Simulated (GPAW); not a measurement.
**K2S: convergence and level of theory in optics**

Settings are changed, step by step, from a base run on K2S.

Program: GPAW 26.7.0. Level of theory: DFT, LDA, plane-wave PAW (GPAW data sets), scalar-relativistic, RPA, optical limit. Results are calculated unless marked as measured.

**1. Starting point**

The structure is cubic, space group Fm-3m (No. 225). Conventional cell: a = 7.391 Å, b = 7.391 Å, c = 7.391 Å, α = 90.00°, β = 90.00°, γ = 90.00°. Nearest to K lie 4 S at 3.20 Å. S has 8 K at 3.20 Å nearest. Farther neighbours and most contacts between anions are not listed.

Coordinates:

```cif
data_structure
_symmetry_space_group_name_H-M 'Fm-3m'
_symmetry_Int_Tables_number 225
_cell_length_a 7.3910
_cell_length_b 7.3910
_cell_length_c 7.3910
_cell_angle_alpha 90.000
_cell_angle_beta 90.000
_cell_angle_gamma 90.000
_cell_volume 403.75
loop_
_atom_site_label
_atom_site_type_symbol
_atom_site_symmetry_multiplicity
_atom_site_Wyckoff_symbol
_atom_site_fract_x
_atom_site_fract_y
_atom_site_fract_z
_atom_site_occupancy
K1 K 8 c 0.25000 0.25000 0.75000 1
S1 S 4 a 0.00000 0.00000 0.00000 1
```

**2. Ground state**

First the ground state: is it a metal or has it a gap?

This step: DFT, LDA, plane-wave PAW (GPAW data sets), scalar-relativistic, ground state (GPAW 26.7.0).

gs.py reads:

```python
from ase import Atoms
from ase.dft.bandgap import bandgap
from gpaw import GPAW, PW, FermiDirac

atoms = Atoms(['K', 'K', 'S'],
              cell=[[0.000000000000, 3.695500000000, 3.695500000000],
                    [3.695500000000, 0.000000000000, 3.695500000000],
                    [3.695500000000, 3.695500000000, 0.000000000000]],
              scaled_positions=[[0.750000000000, 0.750000000000, 0.750000000000],
                                [0.250000000000, 0.250000000000, 0.250000000000],
                                [0.000000000000, 0.000000000000, 0.000000000000]],
              pbc=[True, True, True])
atoms.calc = GPAW(mode=PW(500), xc='LDA', kpts={'size': (5, 5, 5), 'gamma': True},
                  occupations=FermiDirac(0.05), maxiter=150, txt='gs.txt')
print('energy (eV)', atoms.get_potential_energy())
print('Fermi level (eV)', atoms.calc.get_fermi_level())
print('valence electrons', atoms.calc.get_number_of_electrons())
print('gap (eV)', bandgap(atoms.calc, output=None)[0])
print('direct gap (eV)', bandgap(atoms.calc, direct=True, output=None)[0])
atoms.calc.write('gs.gpw')
```

Run with:

```console
$ OMP_NUM_THREADS=1 python gs.py
```

Numbers of over 12 decimals in the logs are rounded to 6 here.

What it wrote:

```text
__  _  _
 | _ |_)|_||  |
 |__||  | ||/\| - 26.7.0

Versions:
  Python: 3.12.14
  ASE:    3.29.0
  Numpy:  2.5.5
  Scipy:  1.18.1
  Libxc:  7.0.0

Input parameters:
  mode=PW(ecut=500.0),
  kpts=MonkhorstPack(size=(5, 5, 5), gamma=True),
  maxiter=150,
  occupations=Occupations(name='fermi-dirac', width=0.05, fixmagmom=False),
  xc=XC(name='LDA')

Diagonalizing LCAO Hamiltonian
Converting LCAO to pw mode

[...]
|         12 |         3.240 |     0.000 |
|         13 |         8.407 |     0.000 |

Gap: 2.133 eV
Transition (v -> c):
  (s=0, k=6, n=11, [0.40, 0.40, -0.20]) -> (s=0, k=0, n=12, [0.00, 0.00, 0.00])
Direct/indirect transitions are different
Direct gap: 2.331 eV
Transition at: (s=0, k=0, n=11, [0.00, 0.00, 0.00])

--- standard output ---
energy (eV) -10.773686
Fermi level (eV) 2.267536
valence electrons 24.0
gap (eV) 2.132833
direct gap (eV) 2.331072
[key lines of the parts left out:]
Converged in 9 steps
Free energy:     -10.773686
dipole moment: (-23.634880, -23.634880, -23.634880)  # |e|*Ang
```

Run time: 7.6 s. Hardware: 1 thread of Arm Neoverse V1, shared host; peak memory 0.15 GiB.

This step gave:

| Quantity | Value |
| --- | --- |
| energy | -10.77 eV |
| Fermi energy | 2.268 eV |
| gap on the k-mesh | 2.133 eV |
| direct gap on the mesh | 2.331 eV |
| electrons | 24 |

There is a gap, 2.13 eV on this mesh (points off the mesh can give less), so no carriers' term is needed.

**3. Bands for the response**

At the fixed density, many empty bands are solved on the mesh of the response, since the spectrum sums over them.

This step: DFT, LDA, plane-wave PAW (GPAW data sets), scalar-relativistic, bands at fixed density (GPAW 26.7.0).

nscf.py reads:

```python
from ase.dft.bandgap import bandgap
from gpaw import GPAW, FermiDirac

calc = GPAW('gs.gpw').fixed_density(kpts={'size': (16, 16, 16), 'gamma': True}, nbands=66, convergence={'bands': 60},
                                    occupations=FermiDirac(0.001), txt='nscf.txt')
print('gap (eV)', bandgap(calc, output=None)[0])
print('direct gap (eV)', bandgap(calc, direct=True, output=None)[0])
print('top band over the Fermi level (eV)', min(calc.get_eigenvalues(kpt=k)[59] for k in range(len(calc.get_ibz_k_points()))) - calc.get_fermi_level())
calc.write('full.gpw', mode='all')
```

Run with:

```console
$ OMP_NUM_THREADS=1 python nscf.py
```

What it wrote:

```text
Diagonalizing LCAO Hamiltonian
Converting LCAO to pw mode
convergence criteria:
- Maximum integral of absolute [eigenst]ate change: 4e-08 eV^2 / valence electron
maximum number of iterations: 150

SCF iterations
|iter     |      energy | eigst |  dens |
|iter:   1||             | +3.82 |       |
|iter:   2||             | +2.53 |       |
|iter:   3||             | +1.36 |       |
[...]
|iter:  13||             | -6.99 |       |
|iter:  14||             | -7.32 |       |
|iter:  15||             | -7.58c|       |
SCF steps: 15
  __  _  _
 | _ |_)|_||  |
 |__||  | ||/\| - 26.7.0

Versions:
  Python: 3.12.14
  ASE:    3.29.0
  Numpy:  2.5.5
  Scipy:  1.18.1
  Libxc:  7.0.0

Input parameters:
  mode=PW(ecut=500.0),
  convergence={'bands': 60},
  gpts=array([27, 27, 27]),
  kpts=MonkhorstPack(size=(16, 16, 16), gamma=True),
  maxiter=150,
  nbands=66,
  occupations=Occupations(name='fermi-dirac', width=0.001, fixmagmom=False),
  parallel={},
  xc=XC(name='LDA')

--- standard output ---
gap (eV) 2.123001
direct gap (eV) 2.331072
top band over the Fermi level (eV) 26.216219
```

It took 11 min on 1 thread; peak memory 0.63 GiB.

This step gave:

- gap on the k-mesh: 2.123 eV

**4. Dielectric function, RPA**

Transitions between filled and empty bands, summed over the zone, give the optical response, so mesh, band count and broadening shape it.

The induced potential is part of this response.

This step: DFT, LDA, plane-wave PAW (GPAW data sets), scalar-relativistic, RPA, optical limit (GPAW 26.7.0).

df.py reads:

```python
from gpaw.response.df import DielectricFunction

df = DielectricFunction('full.gpw', frequencies={'type': 'nonlinear', 'domega0': 0.03, 'omega2': 8},
                        ecut=50,
                        eta=0.15,
                        nbands=60,
                        txt='df.txt')
for direction in ['x']:
    df.get_dielectric_function(xc='RPA', direction=direction, filename=f'df_{direction}.csv')
```

Run with:

```console
$ OMP_NUM_THREADS=1 python df.py
```

What it wrote:

```text
Using integrator: PointIntegrator
NonLinearFrequencyDescriptor(from 0.000 to 59.990 eV, 488 points)
Nonperiodic BCs:  [False False False]
Using integrator: PointIntegrator
NonLinearFrequencyDescriptor(from 0.000 to 59.990 eV, 488 points)
Nonperiodic BCs:  [False False False]

Calculating chi0 body with:
    Ground state adapter containing:
    Number of spins: 1
    Number of kpoints: 4096
    Number of irreducible kpoints: 145
    Number of completely occupied states: 12
    Number of partially occupied states: 12

    Linear response parametrization:
    q_c: [0.0, 0.0, 0.0]
[...]
Calculating chi0 optical extensions with:
    Ground state adapter containing:
    Number of spins: 1
    Number of kpoints: 4096
    Number of irreducible kpoints: 145
    Number of completely occupied states: 12
    Number of partially occupied states: 12

    Linear response parametrization:
    Number of frequency points: 488
    Planewave cutoff: 50.0
    Number of bands: 60
    Number of planewaves: 65
    Broadening (eta): 0.15
Integrating chi0 head and wings.

Symmetries of q_c:
    Direct symmetries (Uq -> q): 48
    Indirect symmetries (TUq -> q): 0
In total 48 allowed symmetries.

145 groups of equivalent kpoints. 96.4599609375% reduction.

Integral kind: spectral function wings
```

Run time: 85 s. Hardware: 1 thread; peak memory 0.34 GiB.

Read-outs, printed or worked out from the files:

* electronic dielectric constant ε∞, mean over x, y and z (by symmetry where fewer were run): 3.015
* main peak of Im epsilon, first axis: 5.335 eV
* centre of weight of the strongest loss peak in the window: 10.04 eV

Values under the direct gap are tails of Lorentzian lines. Im ε, E ∥ x against photon energy; read off at these points:

photon energy (eV), Im ε, E ∥ x and a bar:
```
     0.00       0.00 
     0.50       0.01 
     1.00       0.03 
     1.50       0.05 #
     2.00       0.12 #
     2.50       0.60 ######
     3.00       1.04 ##########
     3.50       1.64 ################
     4.00       2.32 #######################
     4.16       2.51 #########################
     4.50       1.26 #############
     5.00       1.50 ###############
     5.32       3.01 ##############################
     5.50       2.70 ###########################
     6.00       2.60 ##########################
     6.50       2.10 #####################
     7.00       1.43 ##############
     7.50       1.38 ##############
     8.00       1.65 ################
     8.50       2.45 ########################
     8.83       2.62 ##########################
     9.00       2.27 #######################
     9.50       1.23 ############
    10.00       0.67 #######
    10.50       0.36 ####
    11.00       0.34 ###
    11.50       0.60 ######
    12.00       0.76 ########
    12.50       0.62 ######
    13.00       0.55 #####
    13.50       0.57 ######
    14.00       0.59 ######
    14.50       0.64 ######
    15.00       0.73 #######
    15.50       0.72 #######
    16.00       0.60 ######
    16.50       0.49 #####
    17.00       0.31 ###
    17.50       0.54 #####
    18.00       0.70 #######
    18.27       0.77 ########
    18.50       0.73 #######
    19.00       0.50 #####
    19.50       0.57 ######
```

The most distinct maxima of the Im ε, E ∥ x lie at 4.16, 5.32, 8.83, 11.94 and 18.27 eV, the highest at 5.32 eV. 

**5. Fewer bands**

Transitions reach only as high as the empty bands summed, and the bands left out also lower the static response.

df.py: that of step 4 with these lines changed.

```diff
@@ -5,3 +5,3 @@
                         eta=0.15,
-                        nbands=60,
+                        nbands=28,
                         txt='df.txt')
```

Run with:

```console
$ OMP_NUM_THREADS=1 python df.py
```

What it wrote:

```text
Using integrator: PointIntegrator
NonLinearFrequencyDescriptor(from 0.000 to 42.611 eV, 444 points)
Nonperiodic BCs:  [False False False]
Using integrator: PointIntegrator
NonLinearFrequencyDescriptor(from 0.000 to 42.611 eV, 444 points)
Nonperiodic BCs:  [False False False]

Calculating chi0 body with:
    Ground state adapter containing:
    Number of spins: 1
    Number of kpoints: 4096
    Number of irreducible kpoints: 145
    Number of completely occupied states: 12
    Number of partially occupied states: 12

    Linear response parametrization:
    q_c: [0.0, 0.0, 0.0]
[...]
Calculating chi0 optical extensions with:
    Ground state adapter containing:
    Number of spins: 1
    Number of kpoints: 4096
    Number of irreducible kpoints: 145
    Number of completely occupied states: 12
    Number of partially occupied states: 12

    Linear response parametrization:
    Number of frequency points: 444
    Planewave cutoff: 50.0
    Number of bands: 28
    Number of planewaves: 65
    Broadening (eta): 0.15
Integrating chi0 head and wings.

Symmetries of q_c:
    Direct symmetries (Uq -> q): 48
    Indirect symmetries (TUq -> q): 0
In total 48 allowed symmetries.

145 groups of equivalent kpoints. 96.4599609375% reduction.

Integral kind: spectral function wings
```

The job ended after 37 s (1 thread; peak memory 0.32 GiB).

Read-outs, printed or worked out from the files:

```
electronic dielectric constant ε∞, mean over x, y and z (by symmetry where fewer were run) : 2.976
main peak of Im epsilon, first axis                                                        : 5.331 eV
```

The runs together. Im ε against photon energy; read off at these points:

```tsv
photon energy (eV)	base run	fewer bands
0.00	0	0
0.50	0.0121	0.0119
1.00	0.0273	0.0270
1.50	0.0525	0.0519
2.00	0.120	0.119
2.50	0.597	0.594
3.00	1.04	1.04
3.50	1.64	1.62
4.00	2.32	2.25
4.16	2.51	2.42
4.50	1.26	1.24
5.00	1.50	1.45
5.32	3.01	2.86
5.50	2.70	2.52
6.00	2.60	2.41
6.50	2.10	2.16
7.00	1.43	1.47
7.50	1.38	1.37
8.00	1.65	1.57
8.50	2.45	2.22
8.83	2.62	2.47
9.00	2.27	2.61
9.50	1.23	1.67
10.00	0.666	0.945
10.50	0.357	0.486
11.00	0.339	0.395
11.50	0.602	-
12.00	0.764	-
12.50	0.621	-
13.00	0.552	-
13.50	0.574	-
14.00	0.594	-
14.50	0.645	-
15.00	0.735	-
15.50	0.721	-
16.00	0.603	-
16.50	0.493	-
17.00	0.309	-
17.50	0.542	-
18.00	0.696	-
18.27	0.771	-
18.50	0.729	-
19.00	0.505	-
19.50	0.573	-
```

ε∞ goes from 3.01 to 2.98 and the main peak stays at 5.33 eV, at about the same cost with the bands' step included (this step alone took 37 s, against 85 s).

The most distinct maxima of the Im ε (base run) lie at 4.16, 5.32, 8.83, 11.94 and 18.27 eV, the highest at 5.32 eV. 

**6. ALDA kernel**

The adiabatic LDA kernel adds short-range exchange and correlation to the response; in crystals it binds no excitons.

This step: DFT, LDA, plane-wave PAW (GPAW data sets), scalar-relativistic, linear-response TDDFT with the ALDA kernel, optical limit (GPAW 26.7.0).

df.py reads:

```python
from gpaw.response.df import DielectricFunction

df = DielectricFunction('full.gpw', frequencies={'type': 'nonlinear', 'domega0': 0.03, 'omega2': 8},
                        ecut=50,
                        eta=0.15,
                        nbands=60,
                        txt='df.txt')
for direction in ['x']:
    df.get_dielectric_function(xc='ALDA', direction=direction, filename=f'df_{direction}.csv')
```

Run with:

```console
$ OMP_NUM_THREADS=1 python df.py
```

What it wrote:

```text
Using integrator: PointIntegrator
NonLinearFrequencyDescriptor(from 0.000 to 59.990 eV, 488 points)
Nonperiodic BCs:  [False False False]
Using integrator: PointIntegrator
NonLinearFrequencyDescriptor(from 0.000 to 59.990 eV, 488 points)
Nonperiodic BCs:  [False False False]

Calculating chi0 body with:
    Ground state adapter containing:
    Number of spins: 1
    Number of kpoints: 4096
    Number of irreducible kpoints: 145
    Number of completely occupied states: 12
    Number of partially occupied states: 12

    Linear response parametrization:
    q_c: [0.0, 0.0, 0.0]
[...]
Calculating chi0 optical extensions with:
    Ground state adapter containing:
    Number of spins: 1
    Number of kpoints: 4096
    Number of irreducible kpoints: 145
    Number of completely occupied states: 12
    Number of partially occupied states: 12

    Linear response parametrization:
    Number of frequency points: 488
    Planewave cutoff: 50.0
    Number of bands: 60
    Number of planewaves: 65
    Broadening (eta): 0.15
Integrating chi0 head and wings.

Symmetries of q_c:
    Direct symmetries (Uq -> q): 48
    Indirect symmetries (TUq -> q): 0
In total 48 allowed symmetries.

145 groups of equivalent kpoints. 96.4599609375% reduction.

Integral kind: spectral function wings
```

Elapsed: 88 s, on 1 thread; peak memory 0.78 GiB.

Read-outs, printed or worked out from the files:

| Quantity | Value |
| --- | --- |
| electronic dielectric constant ε∞, mean over x, y and z (by symmetry where fewer were run) | 3.310 |
| main peak of Im epsilon, first axis | 5.282 eV |
| centre of weight of the strongest loss peak in the window | 9.799 eV |

The runs together. The Im ε by photon energy; read off at these points:

```tsv
photon energy (eV)	base run	ALDA kernel
0.00	0	0
0.50	0.0121	0.0148
1.00	0.0273	0.0336
1.50	0.0525	0.0649
2.00	0.120	0.150
2.50	0.597	0.750
3.00	1.04	1.35
3.50	1.64	2.22
4.00	2.32	2.82
4.07	2.42	2.85
4.16	2.51	2.72
4.50	1.26	1.19
5.00	1.50	2.10
5.27	2.93	3.69
5.32	3.01	3.66
5.50	2.70	3.10
6.00	2.60	2.97
6.50	2.10	2.05
7.00	1.43	1.60
7.50	1.38	1.79
8.00	1.65	2.13
8.50	2.45	2.74
8.83	2.62	2.26
9.00	2.27	1.64
9.50	1.23	0.900
10.00	0.666	0.514
10.50	0.357	0.336
11.00	0.339	0.361
11.50	0.602	0.665
12.00	0.764	0.804
12.50	0.621	0.671
13.00	0.552	0.676
13.50	0.574	0.709
14.00	0.594	0.614
14.50	0.645	0.703
15.00	0.735	0.734
15.50	0.721	0.668
16.00	0.603	0.525
16.50	0.493	0.493
17.00	0.309	0.327
17.50	0.542	0.713
18.00	0.696	0.864
18.27	0.771	0.926
18.50	0.729	0.833
19.00	0.505	0.587
19.50	0.573	0.668
```

ε∞ goes from 3.01 to 3.31, the main peak goes from 5.33 to 5.28 eV and the centre of weight of the strongest loss peak goes from 10.0 to 9.80 eV, at about the same cost with the bands' step included (this step alone took 88 s, against 85 s).

The most distinct maxima of the Im ε (base run) lie at 4.16, 5.32, 8.83, 11.94 and 18.27 eV, the highest at 5.32 eV. 

(Continued in part 2 of 2.)

[Machine, clock and banner lines and Python warnings are left out of the logs.]

[Logs are printed without paths, hosts, clocks, repeated set-up lines and the standing remarks that a program may print on its own settings, such as how far it seeks lower states.]

[Hosts, paths, dates, database ids (printed as entryN), source tags and the programs' standing remarks are cut or masked in the printed files.]
